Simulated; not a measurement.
# Cost against accuracy in the optics of WS2 (model structure), part 2 of 2

Aim: to see which settings the spectrum of WS2 (model structure) depends on, and what each costs. The cell was made here by substitution or stacking, whether or not such a phase is known.

DFT, PBE, plane-wave PAW, default files, scalar-relativistic, independent-particle optical response without local fields.

So far. Step 4 (Coarser mesh, 9×9×1): The strongest peak stays at 5.11 eV, in 32 % of the base run's time. Step 6 (Uniaxial strain, x +4.0 %): The strongest peak goes from 5.11 to 4.92 eV, at 1.6 times the base run's time.

### 7. Biaxial strain, x +4.0 %, y +4.0 % (continued)

The absorbance of the free sheet has structure finer than the step of the table below, so its rows give means over 0.25 eV, whole bins alone (the curve runs from 0.3 to 10 eV). Peaks (eV: height): base run 1.100: 15.0, 5.100: 20.2, 6.300: 18.4, 6.900: 18.9, 9.050: 14.3; biaxial strain, x +4.0 %, y +4.0 % 0.800: 16.0, 4.200: 10.2, 4.800: 21.0, 6.000: 20.6, 7.050: 11.9, 8.200: 12.5, 9.200: 11.3.

The runs together. Absorbance of the free sheet against photon energy; means over each step:

| photon energy (eV) | base run (%) | biaxial strain, x +4.0 %, y +4.0 % (%) |
| --- | --- | --- |
| 0.50 | 6.48 | 9.11 |
| 0.75 | 7.22 | 13.9 |
| 1.00 | 12.0 | 9.83 |
| 1.25 | 11.0 | 4.61 |
| 1.50 | 5.63 | 3.08 |
| 1.75 | 4.07 | 2.79 |
| 2.00 | 3.45 | 2.85 |
| 2.25 | 3.87 | 3.38 |
| 2.50 | 4.75 | 3.70 |
| 2.75 | 4.34 | 3.49 |
| 3.00 | 4.51 | 3.92 |
| 3.25 | 5.62 | 6.21 |
| 3.50 | 6.26 | 5.65 |
| 3.75 | 6.31 | 4.84 |
| 4.00 | 5.23 | 6.28 |
| 4.25 | 5.86 | 9.12 |
| 4.50 | 8.95 | 10.3 |
| 4.75 | 11.2 | 19.2 |
| 5.00 | 17.1 | 16.2 |
| 5.25 | 18.7 | 14.5 |
| 5.50 | 15.1 | 15.6 |
| 5.75 | 14.5 | 15.5 |
| 6.00 | 14.8 | 19.4 |
| 6.25 | 17.4 | 17.2 |
| 6.50 | 16.7 | 13.0 |
| 6.75 | 17.7 | 9.93 |
| 7.00 | 17.0 | 11.2 |
| 7.25 | 13.8 | 9.17 |
| 7.50 | 11.4 | 6.82 |
| 7.75 | 8.42 | 7.21 |
| 8.00 | 7.22 | 9.55 |
| 8.25 | 7.32 | 11.9 |
| 8.50 | 10.6 | 10.1 |
| 8.75 | 12.7 | 8.65 |
| 9.00 | 13.6 | 10.2 |
| 9.25 | 12.0 | 11.2 |
| 9.50 | 10.6 | 10.6 |
| 9.75 | 9.89 | 11.0 |

The strongest peak goes from 5.11 to 4.78 eV, at about the same cost.

### 8. Line width, 0.03 eV

The broadening is typed; it stands in for lifetimes and for the finite mesh, and it sets peak heights.

The input, input.yaml:

```yaml
crystal:
  lattice:
    - [3.2042717358, 0.0, 0.0]
    - [1.6021358679, 2.7749807238, 0.0]
    - [0.0, 0.0, 18.16]
  atoms:
    - { symbol: W, position: [0.3333333333, 0.3333333333, 0.5] }
    - { symbol: S, position: [0.0, 0.0, 0.4129229208] }
    - { symbol: S, position: [0.6666666667, 0.6666666667, 0.5870770792] }
kpoints:
  mp_grid: { grid: [13, 13, 1] }
scf:
  occupations: { method: fermi_dirac, width: 0.1 }
hamiltonian:
  xc: pbe
  pseudopotentials: { kind: paw }
output:
  optics:
    e_range: [0, 10]
    de: 0.05
    sigma: 0.03
    drude_damping: 0.05
    nscf_kmesh: { grid: [24, 24, 1] }
    bands: { spectra_wanted_up_to: 10 }
```

The run is started by

```sh
$ dft run input.yaml --threads 4 --pin off --max-ram 8192MiB --backend cpu --events-out ev --progress --plain --runs-dir out
```

Numbers of over 12 decimals in the logs are rounded to 6 here.

The log of the run:

```text
[...]
Crystal: 3 atoms, lattice volume = 161.475 Å³
Basis set: ecut = 420 eV, 3217 PW (Γ)
Bands: 17, of which v1, the nominal top of the filled ones, is band 13 counted from 1 (12 counted from 0)
[...]
k-points: 21 of 169
[...]
SCF 1 converged in 9 iterations: F = -12190.565750 eV  dr2 = 5.64e-13
[...]
SCF converged after 9 iterations
Free energy (F): -12190.565750 eV
[...]
Fermi energy:    0.618240 eV
[...]
(head of the table of spectra)
# intraband_term = drude
# n_periodic_directions = 2
[...]
# eps1_interband_at_0_completed(xx yy zz) = 69.084193 69.084193 3.581045
# k_sum = mesh_cells
# eps2_relative_error = 0.0020
# drude_weight_relative_error = 0.0021
# eps1_interband_at_0_relative_error = 0.0041
# f_sum_interband_n_eff(xx yy zz) = 19.804364 19.804364 20.690477
# f_sum_interband_n_eff_momentum_only(xx yy zz) = 20.693527 20.693527 21.608130
# fermi_ev = 0.630024
# fermi_mp_grid = 24 24 1
# fermi_mp_shift = 0 0 0
# occupation_method = fermi_dirac
# smearing_width_ev = 1e-1
# drude_damping_ev = 5e-2
[...]
# drude_plasma_energy_ev(xx yy zz) = 2.580023 2.580023 0.000000
# f_sum_intraband_n_eff(xx yy zz) = 0.779539 0.779539 0.000000
# f_sum_n_eff(xx yy zz) = 20.583903 20.583903 20.690477 of n_electrons = 26.000000
```

It took 27 s on 4 threads of Arm Neoverse V2, shared host; peak memory 1.5 GiB.

Numbers from this step:

- strongest absorbance peak: 5.015 eV
- peak absorbance: 23.50 %
- bands summed: 40
- spectra valid up to: 14.60 eV
- program's estimate of the k-sum error in Im epsilon: 0.2 %
- electrons in the f-sum: 20.58

The absorbance of the free sheet has structure finer than the step of the table below, so its rows give means over 0.5 eV, whole bins alone (the curve runs from 0.3 to 10 eV). Peaks (eV: height): base run 1.10: 15.0, 5.10: 20.2, 6.30: 18.4, 6.90: 18.9, 9.05: 14.3; line width, 0.03 eV 1.15: 17.5, 5.00: 22.9, 5.55: 16.4, 5.80: 16.9, 6.30: 20.1, 6.90: 20.1, 7.30: 16.0.

The runs together. The absorbance of the free sheet by photon energy; means over each step:

```
photon energy (eV)  base run (%)  line width, 0.03 eV (%)
               1.0          11.3                     11.5
               1.5          6.05                     5.80
               2.0          3.55                     3.50
               2.5          4.54                     4.58
               3.0          4.63                     4.59
               3.5          6.25                     6.32
               4.0          5.50                     5.43
               4.5          8.85                     8.88
               5.0          16.3                     16.3
               5.5          15.5                     15.4
               6.0          15.2                     15.2
               6.5          17.2                     17.2
               7.0          16.5                     16.3
               7.5          11.4                     11.5
               8.0          7.35                     7.30
               8.5          10.5                     10.6
               9.0          13.1                     13.1
               9.5          10.6                     10.5
```

The strongest peak goes from 5.11 to 5.01 eV, at about the same cost.

### 9. Cost and result

Missteps, static runs and runs along another axis are left out of this table.

Times are for 4 threads of Arm Neoverse V2, shared host. The series side by side:

```
no.                                 run  strongest absorbance peak (eV)   time  memory (GiB)
  1                            spectrum                           5.113   23 s           1.4
  2                 coarser mesh, 9×9×1                           5.113  7.6 s          0.91
  3           uniaxial strain, x +4.0 %                           4.924   37 s           2.0
  4  biaxial strain, x +4.0 %, y +4.0 %                           4.781   19 s           1.3
  5                 line width, 0.03 eV                           5.015   27 s           1.5
```

### 10. Summary of results

```yaml
strongest_absorbance_peak: 5.11 eV
peak_absorbance: 20.2 %
```

In words: In the base run the highest peak of the absorbance, the carriers’ rise at the lowest energies apart, is 20.2 % of normally incident light, at 5.11 eV (E ∥ x, up to 10 eV). The carriers' damping of 0.05 eV is typed, not computed; it shapes the response at the lowest energies. The run has no spin polarisation; magnetic order or correlation, untested here, could change the spectrum. Spin-orbit coupling is left out although heavy atoms are present. In the base run the cell is 18.2 Å high, and the in-plane polarisability is (ε − 1) times that height over 4π; a run in another cell uses its own height. The Fermi-Dirac width of 0.1 eV acts as an electron temperature of 1200 K in the carriers' term.

[Logs are printed without paths, hosts, clocks, repeated set-up lines and the standing remarks that a program may print on its own settings, such as how far it seeks lower states.]

[Hosts, paths, dates, database ids (printed as entryN), source tags and the programs' standing remarks are cut or masked in the printed files.]
